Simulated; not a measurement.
# Optical response of YbAs

What colour and refractive index does YbAs have at this level of theory?

Main program and level: unnamed code; DFT, PBE, plane-wave PAW, default files, scalar-relativistic, independent-particle optical response without local fields.

## Step 1: Set-up

It takes space group Fm-3m (No. 225, cubic). Conventional cell: a = 5.698 Å, b = 5.698 Å, c = 5.698 Å, α = 90.00°, β = 90.00°, γ = 90.00°. Yb has 6 As at 2.85 Å nearest. Nearest to As lie 6 Yb at 2.85 Å. Farther neighbours are not listed.

## Step 2: Ground state and bands

First the ground state: is it a metal or has it a gap?

This step: DFT, PBE, plane-wave PAW, default files, scalar-relativistic, ground state.

Contents of input.yaml:

```yaml
crystal:
  lattice:
    - [0.0, 2.849, 2.849]
    - [2.849, 0.0, 2.849]
    - [2.849, 2.849, 0.0]
  atoms:
    - { symbol: Yb, position: [0.0, 0.0, 0.0], spin: 1.0 }
    - { symbol: As, position: [0.5, 0.5, 0.5] }
magnetization:
  spin_polarized: true
kpoints:
  mp_grid: { grid: [7, 7, 7] }
  band_path:
    path:
      - [[0.0, 0.0, 0.0], [0.5, 0.0, 0.5], [0.5, 0.25, 0.75], [0.375, 0.375, 0.75], [0.0, 0.0, 0.0], [0.5, 0.5, 0.5], [0.625, 0.25, 0.625], [0.5, 0.25, 0.75], [0.5, 0.5, 0.5], [0.375, 0.375, 0.75]]
      - [[0.625, 0.25, 0.625], [0.5, 0.0, 0.5]]
    npoints: 7
scf:
  occupations: { method: fermi_dirac, width: 0.05 }
  n_extra_bands: 6
hamiltonian:
  xc: pbe
  pseudopotentials: { kind: paw }
output:
  forces: true
  stress: true
  populations: true
  write_bands: true
```

The run is started by

```sh
$ dft run input.yaml --threads 2 --pin off --max-ram 5120MiB --backend cpu --events-out ev --progress --plain --runs-dir out
```

Numbers of over 12 decimals in the logs are rounded to 6 here.

What it wrote:

```text
Warning: where an SCF of this run starts from atoms to list the orders of its open shells, Yb (site 0, from 0) starts with 0.44 μB on its 4f shell and 0.44 μB on its 5d shell, in the place of the 1.00 μB that the deck gives it: its open shells can hold no more by Hund's first rule. To start from spheres of the given moment, type scf.initial_density.shell_occupations: []
Yb: projections on atomic orbitals take those of the free atom [Kr 4d10] 4f14 5s2 5p6 5d0 6s2, of charge +0.00 (hamiltonian.pseudopotentials.projection_atoms); the dataset's partial waves leave at most 1.5e-4 of an orbital's norm unspanned inside its sphere
scf.n_extra_bands = 6 over 20 filled bands (N_el = 39.0): the run solves 26 bands
Engine: dft, aarch64-unknown-linux-gnu
Pseudopotentials: kind: paw
Pseudopotential: Yb, paw, valence charge 24, recommended cutoff 420 eV (normal), Yb.paw
Pseudopotential: As, paw, valence charge 15, recommended cutoff 420 eV (normal), As.paw
Functional definition: PBE
  parameter kappa = 0.804
  parameter beta = 0.066725
  exchange = pbe_x(kappa = kappa, mu = beta*pi^2/3)
  correlation = pbe_c(beta = beta)
Crystal: 2 atoms, lattice volume = 46.250 Å³
Basis set: ecut = 420 eV, 893 PW (Γ), exchange–correlation on 54×54×54 points (8 copies of the dense FFT grid, shifted against one another)
Bands: 26, of which v1, the nominal top of the filled ones, is band 20 counted from 1 (19 counted from 0)
Symmetry: 48 space group operations
Space group: Fm-3m (ITA 225), of the structure as read, at distance tolerance 3.6e-5 Å
Magnetic group: BNS 225.116 (UNI 1618), of the structure as read, at distance tolerance 3.6e-5 Å
k-points: 20 of 343
Non-local potential: Yb, projectors of the file, l = 0: 3, l = 1: 2, l = 2: 2, l = 3: 3
Non-local potential: As, projectors of the file, l = 0: 2, l = 1: 2, l = 2: 3, l = 3: 1
PAW form: soft (Blöchl's): semilocal exchange-correlation on the pseudo side does not see the compensation charge
PAW one-centre angular grid: Yb, 590 points (default); XC on 64 Gauss nodes
PAW one-centre angular grid: As, 590 points (default); XC on 64 Gauss nodes
Initial density: superposition of atomic densities (chi_scale 0.1, normalization cell)
Starting moments: Σ|m| = 1 μB on 1 of 2 sites
Initial wavefunctions: pseudopotential atomic-orbital guess
Functional: x = pbe(κ = 0.804, μ = 0.219515), c = pbe(β = 0.066725)
iter 1 solved again at ethr=2.63e-3 eV; its pass at ethr=3.10e-3 eV (dr2=1.03e0 eV) is discarded
SCF iter   1: F=—  HF=-18653.505387 eV  |F-HF|=—  |Δ(HF+E_count)|=         —  Δρ=4.06e-2 (↑4.06e-2 ↓1.49e-2)  dr2=1.03e0  dr2_m=2.00e-1  M=0.218 μB ∫|m|=0.219 μB  β_m=0.30  ethr=2.63e-3  ⟨swp⟩=1.0  Hψ=5845  notcnv=0
Mixer restart at iter 1: flushing history
preconditioner: auto → Kerker (q_TF=auto, 2.652 Å⁻¹)  [metal: Δε(μ)=0.053 eV  Ē_g=12.038 eV  σ=0.050 eV  W_gap=0.26  n_scr=14 (ndim 8)  ℏωp=28.4 eV  f_vac=0.000  D(μ)=3.21/eV (n_scr^D=26)]
spin=Collinear: Kerker preconditioning applied to the charge; magnetization (m = ρ↑ − ρ↓) channel mixes plain (no charge-response kernel on spin).
SCF iter   2: F=—  HF=-18653.488043 eV  |F-HF|=—  |Δ(HF+E_count)|=   1.73e-2  Δρ=2.57e-2 (↑2.57e-2 ↓1.57e-2)  dr2=4.01e-1  dr2_m=1.32e-1  M=0.169 μB ∫|m|=0.171 μB  β_m=0.48  ethr=2.63e-3  ⟨swp⟩=3.0  Hψ=1706  notcnv=0
SCF iter   3: F=—  HF=-18653.469653 eV  |F-HF|=—  |Δ(HF+E_count)|=   1.84e-2  Δρ=1.99e-2 (↑1.99e-2 ↓6.88e-3)  dr2=3.32e-1  dr2_m=3.17e-2  M=0.117 μB ∫|m|=0.119 μB  β_m=0.48  ethr=1.03e-3  ⟨swp⟩=2.6  Hψ=2017  notcnv=0  defer=48
SCF iter   4: F=—  HF=-18653.402311 eV  |F-HF|=—  |Δ(HF+E_count)|=   6.73e-2  Δρ=3.29e-3 (↑2.38e-3 ↓3.29e-3)  dr2=6.67e-3  dr2_m=1.50e-3  M=0.011 μB ∫|m|=0.021 μB  β_m=0.69  ethr=8.52e-4  ⟨swp⟩=3.1  Hψ=2073  notcnv=0  defer=50
SCF iter   5: F=—  HF=-18653.406426 eV  |F-HF|=—  |Δ(HF+E_count)|=   4.12e-3  Δρ=2.22e-3 (↑2.15e-3 ↓2.22e-3)  dr2=5.30e-3  dr2_m=4.24e-5  M=-0.003 μB ∫|m|=0.004 μB  β_m=0.85  ethr=1.71e-5  ⟨swp⟩=2.6  Hψ=2473  notcnv=0  defer=52
SCF iter   6: F=—  HF=-18653.412002 eV  |F-HF|=—  |Δ(HF+E_count)|=   5.58e-3  Δρ=1.55e-3 (↑8.15e-4 ↓1.55e-3)  dr2=2.24e-3  dr2_m=6.39e-5  M=0.002 μB ∫|m|=0.004 μB  β_m=0.92  ethr=1.36e-5  ⟨swp⟩=2.1  Hψ=1596  notcnv=0  defer=52
SCF iter   7: F=—  HF=-18653.413196 eV  |F-HF|=—  |Δ(HF+E_count)|=   1.19e-3  Δρ=7.39e-4 (↑1.29e-4 ↓7.39e-4)  dr2=3.00e-4  dr2_m=6.25e-5  M=0.003 μB ∫|m|=0.003 μB  β_m=0.96  ethr=5.73e-6  ⟨swp⟩=2.0  Hψ=1824  notcnv=0  defer=52
SCF iter   8: F=—  HF=-18653.413279 eV  |F-HF|=—  |Δ(HF+E_count)|=   8.31e-5  Δρ=1.84e-4 (↑9.63e-5 ↓1.84e-4)  dr2=1.14e-5  dr2_m=7.19e-6  M=0.001 μB ∫|m|=0.001 μB  β_m=0.98  ethr=7.68e-7  ⟨swp⟩=2.0  Hψ=2073  notcnv=0  defer=52
SCF iter   9: F=—  HF=-18653.413264 eV  |F-HF|=—  |Δ(HF+E_count)|=   1.53e-5  Δρ=1.06e-4 (↑1.06e-4 ↓3.42e-5)  dr2=7.31e-6  dr2_m=5.97e-7  M=0.000 μB ∫|m|=0.000 μB  β_m=0.98  ethr=2.92e-8  ⟨swp⟩=2.7  Hψ=2193  notcnv=0  defer=52
SCF iter  10: F=—  HF=-18653.413273 eV  |F-HF|=—  |Δ(HF+E_count)|=   8.65e-6  Δρ=3.61e-5 (↑3.48e-5 ↓3.61e-5)  dr2=2.17e-6  dr2_m=4.19e-10  M=-0.000 μB ∫|m|=0.000 μB  β_m=0.99  ethr=1.87e-8  ⟨swp⟩=2.0  Hψ=1808  notcnv=0  defer=52
SCF iter  11: F=—  HF=-18653.413275 eV  |F-HF|=—  |Δ(HF+E_count)|=   2.58e-6  Δρ=2.56e-6 (↑2.56e-6 ↓2.42e-6)  dr2=9.88e-9  dr2_m=1.40e-10  M=0.000 μB ∫|m|=0.000 μB  β_m=0.99  ethr=5.57e-9  ⟨swp⟩=2.0  Hψ=1808  notcnv=0  defer=52
SCF iter  12: F=—  HF=-18653.413275 eV  |F-HF|=—  |Δ(HF+E_count)|=   2.25e-8  Δρ=3.20e-6 (↑3.20e-6 ↓3.12e-6)  dr2=1.87e-8  dr2_m=2.29e-12  M=-0.000 μB ∫|m|=0.000 μB  β_m=0.84  ethr=2.53e-11  ⟨swp⟩=3.0  Hψ=2482  notcnv=0  defer=52
SCF iter  13: F=-18653.413275 eV  HF=-18653.413275 eV  |F-HF|=8.91e-10  |Δ(HF+E_count)|=   3.73e-9  Δρ=8.42e-7 (↑7.74e-7 ↓8.42e-7)  dr2=1.18e-9  dr2_m=8.99e-13  M=0.000 μB ∫|m|=0.000 μB  ethr=2.53e-11  ⟨swp⟩=8.9  Hψ=4964  notcnv=0
SCF 1 converged in 13 iterations: F = -18653.413275 eV  dr2 = 1.18e-9
  greatest PAW one-centre occupation: 0.999 electrons in one spin orbital (limit 2), on the As atom at site 1 (counted from 0), in its partial waves of l = 2
WARN: the starting moments were not kept: the SCF closed with an absolute magnetisation of 1.7e-6 μB, where they sum to 1 μB in size (1 site). That is at most 0.1 of that sum. Measured as dr2_m measures the in/out step, that magnetisation stands 3.5e-12 eV from none, at or under the dr2_threshold of 1.0e-7 eV: it is no larger than a step whose dr2_m would equal this threshold. The system may hold no moment; this SCF  [...]
NSCF: frozen V_eff on 72 k-points
SCF converged after 13 iterations
Magnetization: 0.0000 μB (19.5000 up, 19.5000 down)
Absolute magnetization: 0.0000 μB (∫|ρ↑−ρ↓|, with the PAW one-centre terms)
Spin contamination: 0.0000 ħ² per cell (⟨S²⟩ above its minimum at these occupations)
Per-site moments (μB) at R_I (Å): [(1.1821675160659894e-6, 1.1752125), (2.6956968402751863e-7, 1.1752125)]
Free energy (F): -18653.413275 eV
Harris-Foulkes:  -18653.413275 eV  (|F-HF|=8.91e-10)
Internal energy: -18653.388857 eV  (E = F + TS)
E sigma→0 (E₀):  -18653.401066 eV
Entropy (-TS):   -0.024418 eV (-12.209 meV/atom)
Fermi energy:    12.376284 eV
--- Per-component energies (eV) ---
  E_band       = -134.159091
  E_kinetic    = 468.538320
  E_local      = -7307.558323  (includes V_loc(G=0)·N_el)
  E_nonlocal   = -141.134093
  E_hartree    = 3384.214571
  E_xc         = -248.165128
  E_vxc        = -290.084539  (∫ρ·V_xc dr)
  E_paw        = -9177.448173  (= ΣΔE_a)
  E_vpaw       = 367.652488  (= ΣTr[D̂ρ^β])
  E_aug_tail   = 0.000011  (compensation charges beyond the density's cutoff)
  E_ewald      = -5631.836041
  E_smearing   = -0.024418  (= −TS)
  E_closure    = -0.000000  (closes the sum)
  Σ components = -18653.413275   (vs F -18653.413275, Δ=0.00e0)
--- Forces (eV/Å), atoms counted from 1 ---
  atom   1  Yb    -0.00000000    -0.00000000     0.00000000
  atom   2  As     0.00000000    -0.00000000     0.00000000
  max |Σ_I F_I| component: 1.31e-30 eV/Å
--- Stress (GPa, compression-positive) ---
        3.621248      -0.000000      -0.000000
        0.000000       3.621248      -0.000000
        0.000000      -0.000000       3.621248
  P = ⅓ Tr σ = 3.6212 GPa (36.212 kbar)
--- Band table (eV; the first three rows and the last of 40) ---
  k-point 0 ↑: bands = [... 16 lower, 12.0437, 13.9267, 13.9267, 13.9267, 15.2423, 15.2423, 15.2423, 16.2678, ... 2 higher]
  k-point 1 ↑: bands = [... 16 lower, 12.0442, 12.5981, 13.1109, 13.1109, 15.5445, 15.6849, 15.6849, 17.4345, ... 2 higher]
  k-point 2 ↑: bands = [... 16 lower, 12.0454, 12.0903, 12.2727, 12.2727, 15.8883, 16.6619, 16.6619, 19.5629, ... 2 higher]
  k-point 19 ↓: bands = [... 16 lower, 11.9931, 12.0058, 12.0782, 12.1585, 15.9427, 17.3462, 17.7539, 19.1772, ... 2 higher]
--- Löwdin populations: 2 sites ---
  site symbol       q [e]    m [muB]
     0     Yb     23.9678     0.0000
     1     As     14.9977     0.0000
  spilling = 0.000886 (of n_electrons = 39.000000)
```

It took 6.8 s on 2 threads of Arm Neoverse V1, shared host; peak memory 0.38 GiB; 8.9 s of CPU time.

In the SCF lines HF is the Harris–Foulkes energy and dr2 the Hartree energy of the density residual, in eV; the loop may stop once dr2 is under the threshold and the program's other checks hold. Hψ counts applications of the Hamiltonian.

Numbers from this step:

| Property | Result |
| --- | --- |
| free energy | -18653.4133 eV |
| Fermi energy | 12.38 eV |
| electrons | 39 |
| symmetry operations | 48 |
| pressure | 3.621 GPa |
| volume | 46.25 Å³ |
| gap on the path | 0 eV |

There are states at the Fermi level within the smearing, so the occupations stay smeared and the carriers get a Drude term. The cell is left with a pressure of 3.6 GPa, as it stands unrelaxed at this level.

Both spins together. The electronic bands at the labelled points (eV, zero at the Fermi level; # counts the bands kept):

| point | #15 | #16 | #17 | #18 | #19 | #20 | #21 | #22 |
| --- | --- | --- | --- | --- | --- | --- | --- | --- |
| Γ | -0.33 | -0.33 | 1.55 | 1.55 | 1.55 | 1.55 | 1.55 | 1.55 |
| 0.57 of the way | -0.36 | -0.36 | -0.34 | -0.34 | 0.45 | 0.45 | 0.45 | 0.45 |
| X | -0.39 | -0.39 | -0.30 | -0.30 | 0.39 | 0.39 | 0.39 | 0.39 |
| 0.57 of the way | -0.39 | -0.39 | -0.32 | -0.32 | -0.30 | -0.30 | -0.15 | -0.15 |
| W | -0.38 | -0.38 | -0.38 | -0.38 | -0.30 | -0.30 | -0.24 | -0.24 |
| 0.57 of the way | -0.39 | -0.39 | -0.36 | -0.36 | -0.30 | -0.30 | -0.17 | -0.17 |
| K | -0.39 | -0.39 | -0.36 | -0.36 | -0.30 | -0.30 | -0.07 | -0.07 |
| 0.43 of the way | -0.36 | -0.36 | -0.32 | -0.32 | -0.24 | -0.24 | -0.23 | -0.23 |
| Γ | -0.33 | -0.33 | 1.55 | 1.55 | 1.55 | 1.55 | 1.55 | 1.55 |
| 0.43 of the way | -0.33 | -0.33 | -0.17 | -0.17 | 0.25 | 0.25 | 0.25 | 0.25 |
| L | -0.38 | -0.38 | -0.38 | -0.38 | -0.33 | -0.33 | -0.31 | -0.31 |
| 0.43 of the way | -0.38 | -0.38 | -0.37 | -0.37 | -0.30 | -0.30 | -0.29 | -0.29 |
| U | -0.39 | -0.39 | -0.36 | -0.36 | -0.30 | -0.30 | -0.07 | -0.07 |
| 0.43 of the way | -0.39 | -0.39 | -0.36 | -0.36 | -0.30 | -0.30 | -0.17 | -0.17 |
| W | -0.38 | -0.38 | -0.38 | -0.38 | -0.30 | -0.30 | -0.24 | -0.24 |
| 0.57 of the way | -0.38 | -0.38 | -0.37 | -0.37 | -0.30 | -0.30 | -0.28 | -0.28 |
| L | -0.38 | -0.38 | -0.38 | -0.38 | -0.33 | -0.33 | -0.31 | -0.31 |
| 0.43 of the way | -0.38 | -0.38 | -0.37 | -0.37 | -0.30 | -0.30 | -0.29 | -0.29 |
| K | -0.39 | -0.39 | -0.36 | -0.36 | -0.30 | -0.30 | -0.07 | -0.07 |
| jump to U | -0.39 | -0.39 | -0.36 | -0.36 | -0.30 | -0.30 | -0.07 | -0.07 |
| 0.57 of the way | -0.39 | -0.39 | -0.30 | -0.30 | -0.16 | -0.16 | 0.25 | 0.25 |
| X | -0.39 | -0.39 | -0.30 | -0.30 | 0.39 | 0.39 | 0.39 | 0.39 |

[end of part 1 of 2]

[Logs are printed without paths, hosts, clocks, repeated set-up lines and the standing remarks that a program may print on its own settings, such as how far it seeks lower states.]

[Hosts, paths, dates, database ids (printed as entryN), source tags and the programs' standing remarks are cut or masked in the printed files.]
